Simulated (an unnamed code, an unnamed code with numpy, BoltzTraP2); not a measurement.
## InP: Seebeck coefficient, 300 K against p-type doping, fitted and tested on a withheld row

The database entry behind the starting cell differs from later determinations by our own check (0.1 to 0.3 % short, probably kX units), so it need not match the best structure at ambient conditions.

System: InP, 1 In and 1 P in the cell, space group F-43m. Cell as run: a = 4.144, b = 4.144, c = 4.144 Å, angles 60.0, 60.0, 60.0°, 2 atoms. From the study “Band extrema and thermoelectric coefficients of InP”.

Method: DFT LDA, scalar-relativistic, plane waves, PAW (unnamed code). Settings shared by all rows: cutoff 420 eV, Gaussian occupations. The valence top is 3-fold degenerate, so holes have several branches whose masses depend on direction. Spin–orbit coupling, left out here, would split a branch off, which lowers the hole density of states and the p-type Seebeck coefficient. Semilocal functionals usually give gaps that are too small, and light masses that are too light along with them. Spin–orbit coupling is left out, which can shift and split bands of the heavier elements. The cell is held at the given size, where this functional leaves a pressure of -1.2 GPa; gaps, masses and elastic constants belong to that cell.

Boltzmann transport in rigid bands with a constant relaxation time, without phonon drag. Mean of the diagonal.

Results; the value marked ? is withheld:

```tsv
p-type doping (cm⁻³)	Seebeck coefficient, 300 K (μV/K)
1.000e17	?
1.000e18	552.4
3.000e18	458.0
1.000e19	355.2
3.000e19	263.0
1.000e20	165.3
3.000e20	88.0
1.000e21	43.0
```

What Seebeck coefficient, 300 K should the row at p-type doping = 1.000e17 cm⁻³ hold? Fit a suitable law to the other rows.

**Law.** For a non-degenerate semiconductor the Seebeck coefficient moves by (k/e) ln 10 = 198 μV/K for each decade of carriers, a straight line in log10 n. Only rows with |S| over 200 μV/K (a picked bound, near the onset of degeneracy) and past any maximum of |S| are used. In symbols, S = c0 + c1 log10 n, with Seebeck coefficient, 300 K in μV/K.

**Fit.** Least squares on 4 rows: the means are 18.7385 for log10 n and 407.15 for the value; the sums about the means are Sxx = 1.22753 and Sxy = -240.604. So c1 = Sxy/Sxx = -196.007 and c0 = 407.15 − c1 × 18.7385 = 4080.02.

```tsv
p-type doping (cm⁻³)	log10 n	computed	fit	computed − fit
1.000e18	18	552.4	551.89	0.51
3.000e18	18.477	458.0	458.40	-0.40
1.000e19	19	355.2	355.89	-0.69
3.000e19	19.477	263.0	262.39	0.61
```

The slope is -196 μV/K a decade, 99 % of the non-degenerate 198.

**Prediction.** At p-type doping = 1.000e17 cm⁻³, log10 n = 17, so the law predicts 747.90 μV/K. The computed value is 750.5 μV/K, 2.60 above the prediction (0.3 % of it). The row lies beyond the fitted rows, so this is an extrapolation. The miss is 4.6 times the rms residual of the fit, 0.56.

Wall times in the study that this comes from, which may hold more runs than are used here (unnamed code, LDA, InP, 2 atoms, cutoff 420 eV), all on 4 threads of Intel Xeon Platinum 8259CL at 2.50GHz (Skylake/Cascade Lake), shared host:

| run | k-mesh | dense mesh | wall time |
| --- | --- | --- | --- |
| SCF | 6×6×6 | – | 4.9 s |
| SCF | 10×10×10 | – | 9.7 s |
| SCF, dense-mesh levels and bands, from a saved state | 10×10×10 | 20×20×20 | 4.3 s |
| SCF and states at listed k-points, from a saved state | 10×10×10 | – | 2.9 s |

[Launcher and loader lines and one remark on files are left out of these logs.]

[Logs are printed without paths, hosts, clocks, repeated set-up lines and the standing remarks that a program may print on its own settings, such as how far it seeks lower states.]

[Hosts, paths, dates, database ids (printed as entryN), source tags and the programs' standing remarks are cut or masked in the printed files.]
